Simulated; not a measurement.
## AlN (F-43m): V_Al-Bi_N, q = −1

How does the lattice of AlN (F-43m) respond to V_Al-Bi_N at charge −1, and which states lie at the filling edge? The model is a cell of 54 host atoms with 1 site emptied and Bi put on another atom's site.

Main program and level: unnamed code; plane-wave PAW DFT, r2SCAN; relaxation and single points of a defect supercell at fixed charge in a uniform background.

## 1. The structure

The cell holds 53 atoms: 26 Al, 26 N and 1 Bi. Its edges and angles: a = 9.269 Å, b = 9.269 Å, c = 9.269 Å, α = 60.0°, β = 60.0°, γ = 60.0°. It derives from AlN (space group F-43m). Nearest the centre at fractional (0.375, 0.542, 0.708): Bi30 at 0.95 Å, Al29 at 2.38 Å, N34 at 2.38 Å, Al46 at 2.38 Å, Al25 at 2.38 Å, N18 at 2.38 Å, N35 at 2.38 Å, N28 at 3.23 Å. The cell carries charge −1.

Structure file:

```xyz
53
Lattice="0.0000 6.5542 6.5542 6.5542 0.0000 6.5542 6.5542 6.5542 0.0000" Properties=species:S:1:pos:R:3 pbc="T T T"
Al    0.0000    0.0000    0.0000
N     1.0924    1.0924    1.0924
Al    2.1847    2.1847    0.0000
N     3.2771    3.2771    1.0924
Al    4.3695    4.3695    0.0000
N     5.4618    5.4618    1.0924
Al    2.1847    0.0000    2.1847
N     3.2771    1.0924    3.2771
Al    4.3695    2.1847    2.1847
N     5.4618    3.2771    3.2771
Al    6.5542    4.3695    2.1847
N     7.6466    5.4618    3.2771
Al    4.3695    0.0000    4.3695
N     5.4618    1.0924    5.4618
Al    6.5542    2.1847    4.3695
N     7.6466    3.2771    5.4618
Al    8.7389    4.3695    4.3695
N     9.8313    5.4618    5.4618
Al    0.0000    2.1847    2.1847
N     1.0924    3.2771    3.2771
Al    2.1847    4.3695    2.1847
N     3.2771    5.4618    3.2771
Al    4.3695    6.5542    2.1847
N     5.4618    7.6466    3.2771
Al    2.1847    2.1847    4.3695
N     3.2771    3.2771    5.4618
Al    4.3695    4.3695    4.3695
N     5.4618    5.4618    5.4618
Al    6.5542    6.5542    4.3695
Bi    7.6466    7.6466    5.4618
Al    4.3695    2.1847    6.5542
N     5.4618    3.2771    7.6466
Al    6.5542    4.3695    6.5542
N     7.6466    5.4618    7.6466
N     9.8313    7.6466    7.6466
Al    0.0000    4.3695    4.3695
N     1.0924    5.4618    5.4618
Al    2.1847    6.5542    4.3695
N     3.2771    7.6466    5.4618
Al    4.3695    8.7389    4.3695
N     5.4618    9.8313    5.4618
Al    2.1847    4.3695    6.5542
N     3.2771    5.4618    7.6466
Al    4.3695    6.5542    6.5542
N     5.4618    7.6466    7.6466
Al    6.5542    8.7389    6.5542
N     7.6466    9.8313    7.6466
Al    4.3695    4.3695    8.7389
N     5.4618    5.4618    9.8313
Al    6.5542    6.5542    8.7389
N     7.6466    7.6466    9.8313
Al    8.7389    8.7389    8.7389
N     9.8313    9.8313    9.8313
```

The host's dielectric constants go in as inputs: 4.64 for the electrons alone, 8.51 with the ions, computed on the host (DFPT, PBEsol, on the r2SCAN cell), and a cell off the functional's own equilibrium shifts the ionic part.

The cell's shortest repeat is 9.3 Å.

## 2. Relaxing the atoms, r2SCAN

Random displacements of about 0.05 Å break the site symmetry at the start, so that the relaxation can reach a distorted minimum if there is one. Forces are taken at one point at (¼, ¼, ¼). The cell holds 1 electron more than the neutral one, with a uniform background that keeps it neutral on the whole.

File qm1.relax/input.yaml:

```yaml
crystal:
  lattice:
    - [0.0, 2.18472995, 2.18472995]
    - [2.18472995, 0.0, 2.18472995]
    - [2.18472995, 2.18472995, 0.0]
  atoms:
    - { symbol: Al, position: [0.0, 0.0, 0.0] }
    - { symbol: "N", position: [0.25, 0.25, 0.25] }
  supercell: [3, 3, 3]
  defects: [{ vacancy: 34 }, { substitution: { at: 29, symbol: Bi } }]
total_charge: -1
basis:
  ecutwfc: 500
  xc_grid: 2
hamiltonian:
  xc: r2scan
  pseudopotentials: { kind: paw, paw: { folder: soft_1 } }
kpoints:
  mp_grid: { grid: [1, 1, 1], shift: [0.25, 0.25, 0.25] }
scf:
  occupations: { method: fixed }
  max_iter: 80
output:
  forces: true
  charged_corrections:
    epsilon: 4.64
    static_epsilon: 8.51
    defect_position: [0.375, 0.541667, 0.708333]
relax:
  f_tol: 0.02
  max_steps: 80
  random_displacement: { amplitude: 0.05, seed: 6372 }
checkpoint:
  write: "../qm1.relax.run"
  compress: false
  write_wavefunctions: true
  write_every: 100000
```

Launch:

```bash
$ dft run input.yaml --threads 4 --pin off --max-ram 7536MiB --backend cpu --events-out ev --progress --plain --runs-dir out
```

Numbers of over 12 decimals in the logs are rounded to 6 here.

What it wrote:

```text
[... repeated set-up lines and file paths are left out, and long positions are rounded to six places ...]
Engine: dft, aarch64-unknown-linux-gnu
Pseudopotentials: kind: paw
Pseudopotential: Al, paw, valence charge 3, recommended cutoff 500 eV (meta_gga), soft_1/Al.paw
Pseudopotential: N, paw, valence charge 5, recommended cutoff 500 eV (meta_gga), soft_1/N.paw
Pseudopotential: Bi, paw, valence charge 15, recommended cutoff 500 eV (meta_gga), soft_1/Bi.paw
Functional definition: r2SCAN
  parameter k0 = 0.174
  parameter k1 = 0.065
  parameter a1 = 4.9479
  exchange = r2scan_x(k0 = k0, k1 = k1, a1 = a1)
  correlation = r2scan_c
Crystal: 53 atoms, lattice volume = 563.102 Å³
Basis set: ecut = 500 eV, 14331 PW (Γ), exchange–correlation on 144×144×144 points (8 copies of the dense FFT grid, shifted against one another)
Bands: 165, of which v1, the nominal top of the filled ones, is band 112 counted from 1 (111 counted from 0)
Symmetry: 1 space group operations
k-points: 1
Non-local potential: Al, projectors of the file, l = 0: 2, l = 1: 2, l = 2: 1
Non-local potential: N, projectors of the file, l = 0: 2, l = 1: 2, l = 2: 1
Non-local potential: Bi, projectors of the file, l = 0: 2, l = 1: 2, l = 2: 2, l = 3: 1
PAW form: soft (Blöchl's): semilocal exchange-correlation on the pseudo side does not see the compensation charge
PAW frozen core: Al, regenerated for the run's functional (the file was generated under x = pbe(κ = 0.804, μ = 0.219515), c = pbe(β = 0.066725))
PAW frozen core: N, regenerated for the run's functional (the file was generated under x = pbe(κ = 0.804, μ = 0.219515), c = pbe(β = 0.066725))
PAW frozen core: Bi, regenerated for the run's functional (the file was generated under x = pbe(κ = 0.804, μ = 0.219515), c = pbe(β = 0.066725))
PAW one-centre angular grid: Al, 302 points (default); XC on 160 Gauss nodes
PAW one-centre angular grid: N, 302 points (default); XC on 160 Gauss nodes
PAW one-centre angular grid: Bi, 590 points (default); XC on 160 Gauss nodes
Initial density: superposition of atomic densities (chi_scale 0.1, normalization cell, long waves kept (reshape's long-wave potential 0.31 eV rms))
Initial wavefunctions: pseudopotential atomic-orbital guess
Functional: x = r2scan, c = r2scan; τ floored in thin density (d = 2e-4 eV/Å³)
SCF iter   1: F=—  HF=-36537.070732 eV  |F-HF|=—  |Δ(HF+E_count)|=         —  Δρ=1.25e-1  dr2=1.10e2  dr2_τ=1.33e1  ethr=3.10e-3  ⟨swp⟩=5.0  Hψ=542  notcnv=0  defer=49
preconditioner: auto → Resta (q_TF=auto, 2.340 Å⁻¹)  ε∞=3.4  [insulator: Δε(μ)=0.667 eV  Ē_g=14.928 eV  n_scr=112 (ndim 8)  ℏωp=22.9 eV  f_vac=0.000  ε∞_Penn≈3.4]
SCF iter   2: F=—  HF=-36512.047775 eV  |F-HF|=—  |Δ(HF+E_count)|=    2.50e1  Δρ=4.73e-2  dr2=1.00e1  dr2_τ=2.37e0  ethr=3.10e-3  ⟨swp⟩=4.0  Hψ=364  notcnv=0  defer=50
SCF iter   3: F=—  HF=-36514.129557 eV  |F-HF|=—  |Δ(HF+E_count)|=    2.08e0  Δρ=2.63e-2  dr2=3.53e0  dr2_τ=2.27e-1  ethr=3.10e-3  ⟨swp⟩=4.0  Hψ=234  notcnv=0  defer=50
SCF iter   4: F=—  HF=-36515.154458 eV  |F-HF|=—  |Δ(HF+E_count)|=    1.02e0  Δρ=3.63e-2  dr2=1.19e1  dr2_τ=6.99e-1  ethr=1.58e-3  ⟨swp⟩=3.0  Hψ=263  notcnv=0  defer=49  recentre
SCF iter   5: F=—  HF=-36514.492721 eV  |F-HF|=—  |Δ(HF+E_count)|=   6.62e-1  Δρ=1.70e-2  dr2=2.62e0  dr2_τ=1.24e-1  ethr=1.58e-3  ⟨swp⟩=2.0  Hψ=258  notcnv=0  defer=51
SCF iter   6: F=—  HF=-36514.281532 eV  |F-HF|=—  |Δ(HF+E_count)|=   2.11e-1  Δρ=7.93e-3  dr2=6.46e-1  dr2_τ=1.23e-2  ethr=1.17e-3  ⟨swp⟩=2.0  Hψ=118  notcnv=0  defer=49
SCF iter   7: F=—  HF=-36514.210838 eV  |F-HF|=—  |Δ(HF+E_count)|=   7.07e-2  Δρ=4.77e-3  dr2=1.87e-1  dr2_τ=1.17e-2  ethr=2.88e-4  ⟨swp⟩=2.0  Hψ=177  notcnv=0  defer=51
SCF iter   8: F=—  HF=-36514.201855 eV  |F-HF|=—  |Δ(HF+E_count)|=   8.98e-3  Δρ=2.88e-3  dr2=8.02e-2  dr2_τ=3.29e-3  ethr=8.36e-5  ⟨swp⟩=2.0  Hψ=201  notcnv=0  defer=51
SCF iter   9: F=—  HF=-36514.193791 eV  |F-HF|=—  |Δ(HF+E_count)|=   8.06e-3  Δρ=1.16e-3  dr2=1.32e-2  dr2_τ=3.32e-4  ethr=3.58e-5  ⟨swp⟩=2.0  Hψ=177  notcnv=0  defer=51
SCF iter  10: F=—  HF=-36514.192576 eV  |F-HF|=—  |Δ(HF+E_count)|=   1.22e-3  Δρ=3.00e-4  dr2=9.96e-4  dr2_τ=2.87e-5  ethr=5.88e-6  ⟨swp⟩=2.0  Hψ=120  notcnv=0  defer=51
SCF iter  11: F=—  HF=-36514.192264 eV  |F-HF|=—  |Δ(HF+E_count)|=   3.12e-4  Δρ=6.16e-5  dr2=2.33e-5  dr2_τ=3.11e-6  ethr=4.45e-7  ⟨swp⟩=3.0  Hψ=200  notcnv=0  defer=50
SCF iter  12: F=—  HF=-36514.192263 eV  |F-HF|=—  |Δ(HF+E_count)|=   9.57e-7  Δρ=4.45e-5  dr2=1.52e-5  dr2_τ=1.06e-6  ethr=4.46e-9  ⟨swp⟩=4.0  Hψ=474  notcnv=0
SCF iter  13: F=-36514.192262 eV  HF=-36514.192262 eV  |F-HF|=4.06e-7  |Δ(HF+E_count)|=   8.49e-7  Δρ=1.02e-5  dr2=7.57e-7  dr2_τ=1.13e-7  ethr=4.46e-9  ⟨swp⟩=4.0  Hψ=398  notcnv=0
SCF 1 converged in 13 iterations: F = -36514.192262 eV  dr2 = 7.57e-7
  greatest PAW one-centre occupation: 0.988 electrons in one spin orbital (limit 2), on the Bi atom at site 29 (counted from 0), in its partial waves of l = 2
relax step   1: F+E_penalty+E_count = -36514.19226154 eV  Δ(F+E_penalty+E_count) = +0.000e0 eV  max|allowed force component| = 1.432e1 eV/Å  Δτ_max = 0.0000 Å  (13 SCF iters, dr2 threshold 1.00e-5 eV, accepted)
[... the SCF cycles and remarks between the steps are left out from here to the last step ...]
relax step   2: F+E_penalty+E_count = -36525.42939223 eV  Δ(F+E_penalty+E_count) = -1.124e1 eV  max|allowed force component| = 6.719e0 eV/Å  Δτ_max = 0.1949 Å  (7 SCF iters, dr2 threshold 1.00e-4 eV, accepted)
relax step   3: F+E_penalty+E_count = -36529.05031584 eV  Δ(F+E_penalty+E_count) = -3.621e0 eV  max|allowed force component| = 3.901e0 eV/Å  Δτ_max = 0.1946 Å  (6 SCF iters, dr2 threshold 1.00e-4 eV, accepted)
relax step   4: F+E_penalty+E_count = -36530.67851005 eV  Δ(F+E_penalty+E_count) = -1.628e0 eV  max|allowed force component| = 1.995e0 eV/Å  Δτ_max = 0.1947 Å  (6 SCF iters, dr2 threshold 1.00e-4 eV, accepted)
relax step   5: F+E_penalty+E_count = -36531.31999920 eV  Δ(F+E_penalty+E_count) = -6.415e-1 eV  max|allowed force component| = 5.853e-1 eV/Å  Δτ_max = 0.1973 Å  (6 SCF iters, dr2 threshold 1.00e-4 eV, accepted)
relax step   6: F+E_penalty+E_count = -36531.52859489 eV  Δ(F+E_penalty+E_count) = -2.086e-1 eV  max|allowed force component| = 2.336e-1 eV/Å  Δτ_max = 0.1679 Å  (7 SCF iters, dr2 threshold 2.95e-5 eV, accepted)
relax step   7: F+E_penalty+E_count = -36531.48806145 eV  Δ(F+E_penalty+E_count) = +4.053e-2 eV  max|allowed force component| = 7.648e-1 eV/Å  Δτ_max = 0.0978 Å  (7 SCF iters, dr2 threshold 4.70e-6 eV, rejected (line search))
relax step   8: F+E_penalty+E_count = -36531.55151631 eV  Δ(F+E_penalty+E_count) = -2.292e-2 eV  max|allowed force component| = 2.752e-1 eV/Å  Δτ_max = 0.0489 Å  (8 SCF iters, accepted)
relax step   9: F+E_penalty+E_count = -36531.55855369 eV  Δ(F+E_penalty+E_count) = -7.037e-3 eV  max|allowed force component| = 1.261e-1 eV/Å  Δτ_max = 0.0357 Å  (5 SCF iters, dr2 threshold 1.21e-5 eV, accepted)
relax step  10: F+E_penalty+E_count = -36531.55960272 eV  Δ(F+E_penalty+E_count) = -1.049e-3 eV  max|allowed force component| = 1.596e-2 eV/Å  Δτ_max = 0.0100 Å  (5 SCF iters, dr2 threshold 3.34e-6 eV, accepted)
iter 1 solved again at ethr=4.84e-10 eV; its pass at ethr=3.10e-3 eV (dr2=1.08e-6 eV) is discarded
SCF iter   1: F=—  HF=-36531.559603 eV  |F-HF|=—  |Δ(HF+E_count)|=         —  Δρ=1.35e-5  dr2=1.08e-6  dr2_τ=9.04e-8  ethr=4.84e-10  ⟨swp⟩=1.0  Hψ=388  notcnv=0  defer=49
SCF iter   2: F=—  HF=-36531.559603 eV  |F-HF|=—  |Δ(HF+E_count)|=   3.89e-8  Δρ=7.23e-6  dr2=2.85e-7  dr2_τ=4.54e-8  ethr=4.83e-10  ⟨swp⟩=2.0  Hψ=200  notcnv=0  defer=49
SCF iter   3: F=-36531.559603 eV  HF=-36531.559603 eV  |F-HF|=1.67e-8  |Δ(HF+E_count)|=   1.95e-8  Δρ=4.12e-6  dr2=8.08e-8  dr2_τ=6.29e-9  ethr=4.46e-11  ⟨swp⟩=4.0  Hψ=397  notcnv=0
SCF 11 converged in 3 iterations: F = -36531.559603 eV  dr2 = 8.08e-8
relax step  11: F+E_penalty+E_count = -36531.55960323 eV  Δ(F+E_penalty+E_count) = -5.138e-7 eV  max|allowed force component| = 1.585e-2 eV/Å  Δτ_max = 0.0000 Å  (3 SCF iters, accepted)
NSCF: frozen V_eff on 1 k-points
the band table was solved once a step of the walk had ended and its energy, with any forces and stress, was formed, with the checks that follow a solve (955 applications of the Hamiltonian). They found nothing against the state; [...]
iter 1 solved again at ethr=3.62e-11 eV; its pass at ethr=3.10e-3 eV (dr2=8.12e-8 eV) is discarded
SCF iter   1: F=—  HF=-36531.559603 eV  |F-HF|=—  |Δ(HF+E_count)|=         —  Δρ=4.12e-6  dr2=8.08e-8  dr2_τ=6.29e-9  ethr=3.62e-11  ⟨swp⟩=1.0  Hψ=459  notcnv=0
SCF iter   2: F=-36531.559603 eV  HF=-36531.559603 eV  |F-HF|=8.73e-9  |Δ(HF+E_count)|=   2.30e-8  Δρ=2.49e-6  dr2=3.04e-8  dr2_τ=2.15e-9  ethr=3.61e-11  ⟨swp⟩=3.0  Hψ=393  notcnv=0
SCF 12 converged in 2 iterations: F = -36531.559603 eV  dr2 = 3.04e-8
NSCF: frozen V_eff on 1 k-points
the band table was solved once a step of the walk had ended and its energy, with any forces and stress, was formed, with the checks that follow a solve (649 applications of the Hamiltonian). They found nothing against the state; [...]
SCF converged after 2 iterations
Free energy (F): -36531.559603 eV
Harris-Foulkes:  -36531.559603 eV  (|F-HF|=8.73e-9)
Internal energy: -36531.559603 eV  (E = F + TS)
E sigma→0 (E₀):  -36531.559603 eV
Fermi energy:    9.895678 eV
--- Per-component energies (eV) ---
  E_band       = 268.636350
  E_kinetic    = 4397.751126
  E_local      = -6858.452294  (includes V_loc(G=0)·N_el)
  E_nonlocal   = 1550.031896
  E_hartree    = 2591.810824
  E_xc         = -2656.021300
  E_vxc        = -3222.209017  (∫ρ·V_xc dr)
  E_paw        = -26427.156969  (= ΣΔE_a)
  E_vpaw       = -955.297833  (= ΣTr[D̂ρ^β])
  E_aug_tail   = 0.000044  (compensation charges beyond the density's cutoff)
  E_vtau       = 173.190738  (kinetic-family band-sum trace: ∫τ·v_τ [+ j·A + Jᵃ·Aᵃ] dr)
  E_ewald      = -9128.066797
  E_core_change = -1.456134  (= ΣΔE_core)
  E_smearing   = -0.000000  (= −TS)
  E_closure    = -0.000000  (closes the sum)
  E_deformation_potential = -17.474704  (in the stress; not in F)
  Σ components = -36531.559603   (vs F -36531.559603, Δ=0.00e0)
--- Forces (eV/Å), atoms counted from 1 ---
  atom   1  Al     0.00094061    -0.00317932     0.00294621
  atom   2  N     -0.00113405     0.00171945    -0.00163285
  [... 10 atoms left out ...]
  atom  13  Al    -0.00945831    -0.00849347     0.00572297
  [... 4 atoms left out ...]
  atom  18  N      0.00550213    -0.00882051     0.00397657
  [... 6 atoms left out ...]
  atom  25  Al    -0.00424995    -0.01514555     0.00360677
  [... 3 atoms left out ...]
  atom  29  Al    -0.00528456     0.00360412    -0.00453064
  atom  30  Bi    -0.00666214    -0.00795645    -0.01007139
  atom  31  Al     0.00875114     0.00252380    -0.00253898
  [... 2 atoms left out ...]
  atom  34  N      0.00318447    -0.00743800     0.00075070
  atom  35  N      0.00235411    -0.01165864    -0.00089438
  [... 10 atoms left out ...]
  atom  46  Al     0.00387846    -0.01604236    -0.00278541
  [... 5 atoms left out ...]
  atom  52  Al    -0.00336581     0.00220770     0.00949234
  [... 1 atom left out ...]
  max |Σ_I F_I| component: 1.05e-2 eV/Å
--- Charged-cell corrections in eV (Makov–Payne, q = -1.000 e, ε = 8.510) ---
  F (periodic)     = -36531.559603  (uncorrected; the corrections below are reported, never added to it)
  E_corr1          = +0.295917  (monopole, q²α_M/2εL)
  F Makov-Payne    = -36531.263687  (F + E_corr1; no measured alignment; for a localised charge, not one spread in a band: unchecked)
  no potential alignment in this run, which stands beside a crystal: run the host's input off dft write-host-input, and read the two finished runs by dft place-levels (neither reads a slab, a wire or a sheet, whose cell leaves a vacuum)
--- Band table (eV) ---
  k-point 0: bands = ["-13.4798", "-13.4604", "-13.4468", "-13.2524", [... 157 left out ...] "18.5301", "18.6288", "18.6917", "18.9213"]
--- Relaxed structure (11 steps of the walk, 10 accepted, 0 SCFs on fresh bases) ---
  F+E_penalty+E_count = -36531.55960323 eV   max|allowed force component| = 1.585e-2 eV/Å
  atoms:
    - { symbol: Al, position: [0.002195, -0.006687, 0.001542] }
    - { symbol: N, position: [0.083601, 0.079371, 0.084962] }
    [... 10 atoms left out ...]
    - { symbol: Al, position: [-0.000303, 0.663398, 0.000762] }
    [... 4 atoms left out ...]
    - { symbol: N, position: [0.060933, 0.753914, 0.757963] }
    [... 6 atoms left out ...]
    - { symbol: Al, position: [0.317757, 0.335123, 0.028862] }
    [... 3 atoms left out ...]
    - { symbol: Al, position: [0.320769, 0.333673, 0.654000] }
    - { symbol: Bi, position: [0.376276, 0.546762, 0.709470] }
    - { symbol: Al, position: [0.335510, 0.663890, 0.000812] }
    [... 2 atoms left out ...]
    - { symbol: N, position: [0.424782, 0.753986, 0.394043] }
    - { symbol: N, position: [0.427424, 0.756944, 0.760625] }
    [... 10 atoms left out ...]
    - { symbol: Al, position: [0.695662, 0.335109, 0.651002] }
    [... 5 atoms left out ...]
    - { symbol: Al, position: [0.667598, 0.663905, 0.668720] }
    [... 1 atom left out ...]
```

Elapsed: 90 s, on 4 threads of Arm Neoverse V1, shared host; peak memory 1.2 GiB.

Relaxation path:

| step | energy less that of the first step (eV) | largest force component (eV/Å) |
| --- | --- | --- |
| 1 | 0.0000 | 14.3167 |
| 2 | -11.2371 | 6.7186 |
| 3 | -14.8581 | 3.9010 |
| 4 | -16.4862 | 1.9950 |
| 5 | -17.1277 | 0.5853 |
| 6 | -17.3363 | 0.2336 |
| 7 | -17.2958 | 0.7648 |
| 8 | -17.3593 | 0.2752 |
| 9 | -17.3663 | 0.1261 |
| 10 | -17.3673 | 0.0160 |
| 11 | -17.3673 | 0.0159 |

Relaxation step 7 was tried and not accepted.

The atoms that moved most (Å, from the sites as typed, ahead of the random displacement, the mean shift of all atoms taken out):

| atom | dx | dy | dz | length |
| --- | --- | --- | --- | --- |
| Bi30 | 0.589 | -0.533 | 0.589 | 0.989 |
| Al46 | -0.089 | 0.085 | 0.203 | 0.237 |
| Al25 | 0.203 | 0.084 | -0.089 | 0.237 |
| N35 | 0.117 | 0.137 | 0.117 | 0.215 |
| Al29 | -0.079 | -0.168 | -0.079 | 0.202 |
| N34 | -0.120 | -0.098 | 0.081 | 0.175 |
| N18 | 0.080 | -0.097 | -0.120 | 0.174 |
| N47 | -0.005 | 0.098 | 0.039 | 0.106 |

The largest force component ends at 0.0159 eV/Å, within the tolerance of 0.02 eV/Å. The energy fell by 17.37 eV, counted from the randomly displaced start.

The atoms nearest to the centre after the run:

| atom | distance (Å) |
| --- | --- |
| Bi30 | 0.061 |
| N18 | 2.529 |
| N34 | 2.530 |
| Al29 | 2.533 |
| Al25 | 2.554 |
| Al46 | 2.555 |
| N35 | 2.574 |
| Al13 | 3.229 |
| Al31 | 3.230 |
| Al50 | 3.230 |
| Al52 | 3.230 |
| Al17 | 3.240 |
| Al33 | 3.240 |

(Part 1 of 2 ends here.)

[Logs are printed without paths, hosts, clocks, repeated set-up lines and the standing remarks that a program may print on its own settings, such as how far it seeks lower states.]

[Hosts, paths, dates, database ids (printed as entryN), source tags and the programs' standing remarks are cut or masked in the printed files.]

[A defect's name tells the site on which it was built; relaxed atoms can leave that site.]

[For some hosts the program warned that the k-mesh of the response run may be too coarse for force constants and the static dielectric constant; such warnings are not shown here.]
